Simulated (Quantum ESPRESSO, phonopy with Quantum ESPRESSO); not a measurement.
# KCl (Pm-3m): linear response and finite displacements, part 3 of 4

Wanted: force constants of KCl (Pm-3m) by two methods.

Quantum ESPRESSO 7.5; DFT LDA, scalar-relativistic, plane waves, PseudoDojo norm-conserving pseudopotentials.

So far. Step 5 (Linear response on the mesh): The acoustic modes at Γ come out as far as 1.0 cm⁻¹ from zero, where they should vanish, a small numerical error; the Born charges miss their sum rule by 0.0040 e, which is good. Step 7 (Interpolated phonon bands): All branches are real along the path. The relaxed cell has a = 3.635 Å (conventional setting).

### Step 8. Sums over the zone

Sums over the zone need many more wavevectors than were solved, so the interpolation is sampled on a dense mesh.

File matdyn.in:

```
&INPUT
  asr    = 'simple'
  flfrc  = 'x.fc'
  dos    = .true.
  fldos  = 'x.dos'
  nk1    = 12
  nk2    = 12
  nk3    = 12
  deltaE = 1.0
/
```

Run with:

```
matdyn.x -in matdyn.in > matdyn.out
```

Numbers of over 12 decimals in the logs are rounded to 6 here.

What it wrote:

```text
[banner, memory and clock lines left out]
Program MATDYN v.7.5

 mass for atomic type   1 not given; uses mass from file x.fc
 mass for atomic type   2 not given; uses mass from file x.fc
```

Wall time 1.2 s (1 thread of Arm Neoverse V2, shared host).

Numbers from this step:

```yaml
share_of_modes_beyond_3i_cm_minus1_on_the_dense_interpolated_mesh: 0
zero_point_energy_per_atom: 22.81 meV
heat_capacity_at_300_k: 24.18 J/(mol atoms K)
vibrational_entropy_at_300_k: 39.75 J/(mol atoms K)
```

The phonon density of states has structure finer than the step of the table below, so its rows give means over 10 cm⁻¹, whole bins alone (the curve runs from 0 to 215 cm⁻¹). Peaks (cm⁻¹: height): total 114.0: 0.0762, 122.0: 0.0863, 167.0: 0.0749; Cl 112.0: 0.0347, 124.0: 0.0357, 167.0: 0.0566; K 83.0: 0.0367, 115.0: 0.0439, 122.0: 0.0517, 154.0: 0.0265.

Tetrahedra. Table of phonon density of states by wavenumber; means over each step; values in 1/cm⁻¹/cell:

| wavenumber (cm⁻¹) | total | Cl | K |
| --- | --- | --- | --- |
| 10 | 1.8e-4 | 8.5e-5 | 9.6e-5 |
| 20 | 9.2e-4 | 4.3e-4 | 4.8e-4 |
| 30 | 0.00234 | 0.00110 | 0.00124 |
| 40 | 0.00490 | 0.00226 | 0.00263 |
| 50 | 0.00827 | 0.00375 | 0.00453 |
| 60 | 0.0131 | 0.00573 | 0.00739 |
| 70 | 0.0207 | 0.00841 | 0.0123 |
| 80 | 0.0384 | 0.0112 | 0.0272 |
| 90 | 0.0446 | 0.0161 | 0.0285 |
| 100 | 0.0496 | 0.0218 | 0.0277 |
| 110 | 0.0704 | 0.0316 | 0.0388 |
| 120 | 0.0705 | 0.0302 | 0.0403 |
| 130 | 0.0640 | 0.0303 | 0.0337 |
| 140 | 0.0359 | 0.0198 | 0.0162 |
| 150 | 0.0421 | 0.0255 | 0.0166 |
| 160 | 0.0623 | 0.0426 | 0.0197 |
| 170 | 0.0386 | 0.0291 | 0.00949 |
| 180 | 0.0143 | 0.00960 | 0.00472 |
| 190 | 0.00922 | 0.00526 | 0.00395 |
| 200 | 0.00625 | 0.00338 | 0.00287 |
| 210 | 0.00249 | 0.00132 | 0.00117 |

Harmonic thermodynamic functions per atom, summed over the density of states scaled to three modes an atom; melting is ignored. Thermodynamic functions:

| T (K) | F_vib (meV/atom) | S (J/mol-atom/K) | C_V (J/mol-atom/K) |
| --- | --- | --- | --- |
| 0 | 22.81 | 0 | 0 |
| 50 | 22.14 | 4.684 | 10.26 |
| 100 | 16.97 | 15.13 | 19.2 |
| 200 | -7.12 | 30.1 | 23.28 |
| 300 | -43.63 | 39.75 | 24.18 |
| 400 | -88.62 | 46.76 | 24.51 |
| 500 | -140 | 52.24 | 24.67 |
| 600 | -196.6 | 56.75 | 24.75 |
| 700 | -257.4 | 60.57 | 24.8 |
| 800 | -321.9 | 63.88 | 24.84 |
| 900 | -389.7 | 66.81 | 24.86 |
| 1000 | -460.3 | 69.43 | 24.87 |

At 300 K the heat capacity has reached 97 % of the Dulong-Petit value.

### Step 9. Modes with the sum rule

A rigid shift of the crystal must cost nothing, but grids and finite bases break this; the acoustic sum rule is imposed before the matrix is diagonalised again. With Born charges the intensities follow, and the static dielectric tensor.

File dynmat.in:

```
&INPUT
  fildyn = 'x.dyn1'
  asr    = 'simple'
  lperm  = .true.
/
```

Run with:

```
dynmat.x -in dynmat.in > dynmat.out
```

What it wrote:

```text
[banner, memory and clock lines left out]
Program DYNMAT v.7.5

     Reading Dynamical Matrix from file x.dyn1
     ...Force constants read
     ...epsilon and Z* read
     A direction for q was not specified:TO-LO splitting will be absent

     Polarizability (A^3 units)
     multiply by 0.620444 for Clausius-Mossotti correction
         7.016722    0.000000    0.000000
         0.000000    7.016722    0.000000
         0.000000    0.000000    7.016722

     IR activities are in (D/A)^2/amu units

# mode   [cm-1]    [THz]      IR
    1     -0.00   -0.0000    0.0000
    2     -0.00   -0.0000    0.0000
    3      0.00    0.0000    0.0000
    4    136.27    4.0853    1.7478
    5    136.27    4.0853    1.7478
    6    136.27    4.0853    1.7478

Electronic dielectric permittivity tensor (relative, adimensional)
         2.835251    0.000000    0.000000
         0.000000    2.835251    0.000000
         0.000000    0.000000    2.835251

 ... with zone-center polar mode contributions
         7.013554    0.000000   -0.000000
         0.000000    7.013554   -0.000000
        -0.000000   -0.000000    7.013554
```

Elapsed: 0.47 s, on 1 thread.

This step gave:

| Quantity | Value |
| --- | --- |
| mean static dielectric constant | 7.014 |

Zone-centre frequencies as printed; negative means imaginary. Modes:

| mode | frequency (cm⁻¹) |
| --- | --- |
| 1 | 0 |
| 2 | 0 |
| 3 | 0 |
| 4 | 136.3 |
| 5 | 136.3 |
| 6 | 136.3 |

Degenerate modes summed, no LO-TO term. Lines of the infrared spectrum (strongest = 100):

| position (cm⁻¹) | lines merged | label | IR intensity, relative |
| --- | --- | --- | --- |
| 136 | 3 | T1u | 100 |

Static dielectric tensor (ions relaxed, fixed cell):

```
7.01 0.00 0.00
0.00 7.01 0.00
0.00 0.00 7.01
```

The rule moves no optical mode by more than 0.1 cm⁻¹.

### Step 10. Sum rules set otherwise (asr crystal)

The rule can be imposed in more than one way; the choices should agree where the raw error is small.

File dynmat.in:

```
&INPUT
  fildyn = 'x.dyn1'
  asr    = 'crystal'
  lperm  = .true.
/
```

Run with:

```
dynmat.x -in dynmat.in > dynmat.out
```

What it wrote:

```text
[banner, memory and clock lines left out]
Program DYNMAT v.7.5

     Reading Dynamical Matrix from file x.dyn1
     ...Force constants read
     ...epsilon and Z* read
     Acoustic Sum Rule: || Z*(ASR) - Z*(orig)|| =    4.924913E-03
     Acoustic Sum Rule: ||dyn(ASR) - dyn(orig)||=    1.300230E-05
     A direction for q was not specified:TO-LO splitting will be absent

     Polarizability (A^3 units)
     multiply by 0.620444 for Clausius-Mossotti correction
         7.016722    0.000000    0.000000
         0.000000    7.016722    0.000000
         0.000000    0.000000    7.016722

     IR activities are in (D/A)^2/amu units

# mode   [cm-1]    [THz]      IR
    1     -0.00   -0.0000    0.0000
    2     -0.00   -0.0000    0.0000
    3     -0.00   -0.0000    0.0000
    4    136.27    4.0852    1.7478
    5    136.27    4.0852    1.7478
    6    136.27    4.0852    1.7478

Electronic dielectric permittivity tensor (relative, adimensional)
         2.835251    0.000000    0.000000
         0.000000    2.835251    0.000000
         0.000000    0.000000    2.835251

 ... with zone-center polar mode contributions
         7.013797    0.000000    0.000000
        -0.000000    7.013797    0.000000
         0.000000    0.000000    7.013797
```

Elapsed: 0.49 s, on 1 thread.

Zone-centre frequencies as printed; negative means imaginary. Modes:

| mode | frequency (cm⁻¹) |
| --- | --- |
| 1 | 0 |
| 2 | 0 |
| 3 | 0 |
| 4 | 136.3 |
| 5 | 136.3 |
| 6 | 136.3 |

Against the first rule no mode moves by more than 0.1 cm⁻¹.

### Step 11. Sum rules set otherwise: a sum rule for molecules or wires on a crystal

This rule also removes rotations, which suits wires and not a crystal; it is tried to see the harm.

File dynmat.in:

```
&INPUT
  fildyn = 'x.dyn1'
  asr    = 'one-dim'
  lperm  = .true.
/
```

Run with:

```
dynmat.x -in dynmat.in > dynmat.out
```

What it wrote:

```text
[banners, grids, parts of the stress and lines that vanish by symmetry left out]
[banner, memory and clock lines left out]
Program DYNMAT v.7.5

     Reading Dynamical Matrix from file x.dyn1
     ...Force constants read
     ...epsilon and Z* read
asr rotation axis in 1D system=    3
     Acoustic Sum Rule: || Z*(ASR) - Z*(orig)|| =    1.678412E+00
     Acoustic Sum Rule: ||dyn(ASR) - dyn(orig)||=    5.225921E-02
     A direction for q was not specified:TO-LO splitting will be absent

     Polarizability (A^3 units)
     multiply by 0.620444 for Clausius-Mossotti correction
         7.016722    0.000000    0.000000
         0.000000    7.016722    0.000000
[...]
IR activities are in (D/A)^2/amu units

# mode   [cm-1]    [THz]      IR
    1     -0.00   -0.0000    0.0000
    2     -0.00   -0.0000    0.0000
    3     -0.00   -0.0000    0.0000
    4      0.00    0.0000    0.0000
    5    136.27    4.0852    1.7478
    6    136.27    4.0852    1.7478

Electronic dielectric permittivity tensor (relative, adimensional)
[...]
... with zone-center polar mode contributions
[...]
2.089273    4.924524   -0.000000
        -0.000000   -0.000000    7.013797
```

Run time: 0.48 s. Hardware: 1 thread.

The program raised no error, yet the settings are not those of a careful run.

The fault: a sum rule for molecules or wires on a crystal; 1 optical mode is projected out to zero frequency, as if it were a rotation, and the static dielectric tensor is spoilt.

For a crystal the rule has to be 'simple' or 'crystal'.

Zone-centre frequencies as printed; negative means imaginary. Modes:

| mode | frequency (cm⁻¹) |
| --- | --- |
| 1 | 0 |
| 2 | 0 |
| 3 | 0 |
| 4 | 0 |
| 5 | 136.3 |
| 6 | 136.3 |

### Step 12. Modes along a direction of q (1 0 0)

A longitudinal polar mode sets up a macroscopic field that stiffens it; the term hangs on the direction from which q goes to zero.

File dynmat.in:

```
&INPUT
  fildyn = 'x.dyn1'
  asr    = 'simple'
  q(1)   = 1.0
  q(2)   = 0.0
  q(3)   = 0.0
/
```

Run with:

```
dynmat.x -in dynmat.in > dynmat.out
```

What it wrote:

```text
[banner, memory and clock lines left out]
Program DYNMAT v.7.5

     Reading Dynamical Matrix from file x.dyn1
     ...Force constants read
     ...epsilon and Z* read

     Polarizability (A^3 units)
     multiply by 0.620444 for Clausius-Mossotti correction
         7.016722    0.000000    0.000000
         0.000000    7.016722    0.000000
         0.000000    0.000000    7.016722

     IR activities are in (D/A)^2/amu units

# mode   [cm-1]    [THz]      IR
    1     -0.00   -0.0000    0.0000
    2     -0.00   -0.0000    0.0000
    3      0.00    0.0000    0.0000
    4    136.27    4.0853    1.7478
    5    136.27    4.0853    1.7478
    6    214.33    6.4253    1.7478
```

Run time: 0.5 s. Hardware: 1 thread.

This step gave:

```yaml
highest_mode_moved_by_the_lo_to_term: 214.3 cm⁻¹
```

Zone-centre frequencies as printed; negative means imaginary. Modes:

| mode | frequency (cm⁻¹) |
| --- | --- |
| 1 | 0 |
| 2 | 0 |
| 3 | 0 |
| 4 | 136.3 |
| 5 | 136.3 |
| 6 | 214.3 |

The field moves one mode, from 136 to 214 cm⁻¹; the others stay.

### Step 13. The dispersion under another sum rule (asr crystal)

The sum rule corrects the force constants themselves, so it can shift branches at any wavevector, low ones most.

File matdyn.in:

```
&INPUT
  asr              = 'crystal'
  flfrc            = 'x.fc'
  flfrq            = 'x.freq'
  flvec            = 'x.modes'
  q_in_band_form   = .true.
  q_in_cryst_coord = .true.
/
8
  0.0000000   0.0000000   0.0000000   8  ! GAMMA
  0.0000000   0.5000000   0.0000000   8  ! X
  0.5000000   0.5000000   0.0000000   8  ! M
  0.0000000   0.0000000   0.0000000   8  ! GAMMA
  0.5000000   0.5000000   0.5000000   8  ! R
  0.0000000   0.5000000   0.0000000   1  ! X
  0.5000000   0.5000000   0.5000000   8  ! R
  0.5000000   0.5000000   0.0000000   1  ! M
```

Run with:

```
matdyn.x -in matdyn.in > matdyn.out
```

What it wrote:

```text
[banner, memory and clock lines left out]
Program MATDYN v.7.5

 mass for atomic type   1 not given; uses mass from file x.fc
 mass for atomic type   2 not given; uses mass from file x.fc
 Norm of the difference between old and new effective charges:    8.864e-17

 Norm of the difference between old and new force-constants:   4.59701e-06
```

Elapsed: 0.52 s, on 1 thread.

At the labelled points the branches move by no more than 0.1 cm⁻¹.

### Step 14. Displaced cells

Forces on all atoms of a supercell with one atom moved give a row of the force constants; symmetry keeps the number of cells small.

phonopy's generate_displacements, with the cell and distance of the script printed below, gave the displaced supercells; each was written as a pw.x input.

File disp-001.in:

```
&CONTROL
  calculation = 'scf'
  prefix      = 'x'
  outdir      = './tmp'
  pseudo_dir  = './pseudo'
  tprnfor     = .true.
/
&SYSTEM
  ibrav       = 0
  nat         = 16
  ntyp        = 2
  ecutwfc     = 72.0
  occupations = 'fixed'
  nbnd        = 66
/
&ELECTRONS
  conv_thr         = 1.0d-10
  mixing_beta      = 0.7
  electron_maxstep = 100
/
ATOMIC_SPECIES
 K      39.0983  K.upf
 Cl     35.4500  Cl.upf
CELL_PARAMETERS angstrom
     7.270755698    0.000000000    0.000000000
     0.000000000    7.270755698    0.000000000
     0.000000000    0.000000000    7.270755698
ATOMIC_POSITIONS crystal
 K      0.001375373   0.000000000   0.000000000
 K      0.500000000   0.000000000   0.000000000
 K      0.000000000   0.500000000   0.000000000
 K      0.500000000   0.500000000   0.000000000
 K      0.000000000   0.000000000   0.500000000
 K      0.500000000   0.000000000   0.500000000
 K      0.000000000   0.500000000   0.500000000
 K      0.500000000   0.500000000   0.500000000
 Cl     0.250000000   0.250000000   0.250000000
 Cl     0.750000000   0.250000000   0.250000000
 Cl     0.250000000   0.750000000   0.250000000
 Cl     0.750000000   0.750000000   0.250000000
 Cl     0.250000000   0.250000000   0.750000000
 Cl     0.750000000   0.250000000   0.750000000
 Cl     0.250000000   0.750000000   0.750000000
 Cl     0.750000000   0.750000000   0.750000000
K_POINTS automatic
 3 3 3 0 0 0
```

Run with:

```
OMP_NUM_THREADS=1 pw.x -in disp-001.in > disp-001.out
```

What it wrote:

```text
[banners, grids, parts of the stress and lines that vanish by symmetry left out]
[banner, memory and clock lines left out]
Program PWSCF v.7.5

[...]
kinetic-energy cutoff     =      72.0000  Ry
     charge density cutoff     =     288.0000  Ry
     scf convergence threshold =      1.0E-10
[...]
Exchange-correlation= SLA  PW   NOGX NOGC
                           (   1   4   0   0   0   0   0)
[...]
8 Sym. Ops. (no inversion) found
[...]
number of k points=     6
[...]
End of self-consistent calculation
[...]
highest occupied, lowest unoccupied level (ev):     3.3645    8.4896
!    total energy              =    -743.43029363 Ry
[...]
convergence has been achieved in  11 iterations
[...]
atom    1 type  1   force =    -0.00078391    0.00000000    0.00000000
     atom    2 type  1   force =     0.00035842    0.00000000    0.00000000
     atom    3 type  1   force =    -0.00010764    0.00000000    0.00000000
     atom    4 type  1   force =     0.00007416    0.00000000    0.00000000
     atom    5 type  1   force =    -0.00010764    0.00000000    0.00000000
     atom    6 type  1   force =     0.00007416    0.00000000    0.00000000
     atom    7 type  1   force =    -0.00007309    0.00000000    0.00000000
     atom    8 type  1   force =     0.00007172    0.00000000    0.00000000
     atom    9 type  2   force =     0.00006279    0.00004665    0.00004665
     atom   10 type  2   force =     0.00006067   -0.00004452   -0.00004452
     atom   11 type  2   force =     0.00006279   -0.00004665    0.00004665
     atom   12 type  2   force =     0.00006067    0.00004452   -0.00004452
     atom   13 type  2   force =     0.00006279    0.00004665   -0.00004665
     atom   14 type  2   force =     0.00006067   -0.00004452    0.00004452
     atom   15 type  2   force =     0.00006279   -0.00004665   -0.00004665
     atom   16 type  2   force =     0.00006067    0.00004452    0.00004452
     Total force =     0.000923     Total SCF correction =     0.000003

     XML data file, charge density, pseudopotentials, collected wavefunctions
```

It took 6.8 min on 1 thread.

### Step 15. Forces on displaced supercells

disp-002.in, as its differences from disp-001.in of step 14:

```diff
@@ -28,3 +28,3 @@
 ATOMIC_POSITIONS crystal
- K      0.001375373   0.000000000   0.000000000
+ K      0.000000000   0.000000000   0.000000000
  K      0.500000000   0.000000000   0.000000000
@@ -36,3 +36,3 @@
  K      0.500000000   0.500000000   0.500000000
- Cl     0.250000000   0.250000000   0.250000000
+ Cl     0.251375373   0.250000000   0.250000000
  Cl     0.750000000   0.250000000   0.250000000
```

Run with:

```
OMP_NUM_THREADS=1 pw.x -in disp-002.in > disp-002.out
```

What it wrote:

```text
[banners, grids, parts of the stress and lines that vanish by symmetry left out]
[banner, memory and clock lines left out]
Program PWSCF v.7.5

[...]
kinetic-energy cutoff     =      72.0000  Ry
     charge density cutoff     =     288.0000  Ry
     scf convergence threshold =      1.0E-10
[...]
Exchange-correlation= SLA  PW   NOGX NOGC
                           (   1   4   0   0   0   0   0)
[...]
8 Sym. Ops. (no inversion) found ( 6 have fractional translation)
[...]
number of k points=     6
[...]
c_bands:  1 eigenvalues not converged
     c_bands:  1 eigenvalues not converged
[...]
End of self-consistent calculation
[...]
highest occupied, lowest unoccupied level (ev):     3.3644    8.4896
!    total energy              =    -743.43029270 Ry
[...]
convergence has been achieved in  10 iterations
[...]
atom    1 type  1   force =     0.00006068    0.00004416    0.00004416
     atom    2 type  1   force =     0.00006274   -0.00004689   -0.00004689
     atom    3 type  1   force =     0.00006068   -0.00004416    0.00004416
     atom    4 type  1   force =     0.00006274    0.00004689   -0.00004689
     atom    5 type  1   force =     0.00006068    0.00004416   -0.00004416
     atom    6 type  1   force =     0.00006274   -0.00004689    0.00004689
     atom    7 type  1   force =     0.00006068   -0.00004416   -0.00004416
     atom    8 type  1   force =     0.00006274    0.00004689    0.00004689
     atom    9 type  2   force =    -0.00088226    0.00000000    0.00000000
     atom   10 type  2   force =     0.00043127    0.00000000    0.00000000
     atom   11 type  2   force =    -0.00006600    0.00000000    0.00000000
     atom   12 type  2   force =     0.00003432    0.00000000    0.00000000
     atom   13 type  2   force =    -0.00006600    0.00000000    0.00000000
     atom   14 type  2   force =     0.00003432    0.00000000    0.00000000
     atom   15 type  2   force =    -0.00002878    0.00000000    0.00000000
     atom   16 type  2   force =     0.00004943    0.00000000    0.00000000
     Total force =     0.001021     Total SCF correction =     0.000021

     XML data file, charge density, pseudopotentials, collected wavefunctions
```

Wall time 6.5 min (1 thread).

(Continued in part 4 of 4.)

[Host names and launcher messages were left out of these logs when they were recorded.]

[Logs are printed without paths, hosts, clocks, repeated set-up lines and the standing remarks that a program may print on its own settings, such as how far it seeks lower states.]

[Hosts, paths, dates, database ids (printed as entryN), source tags and the programs' standing remarks are cut or masked in the printed files.]
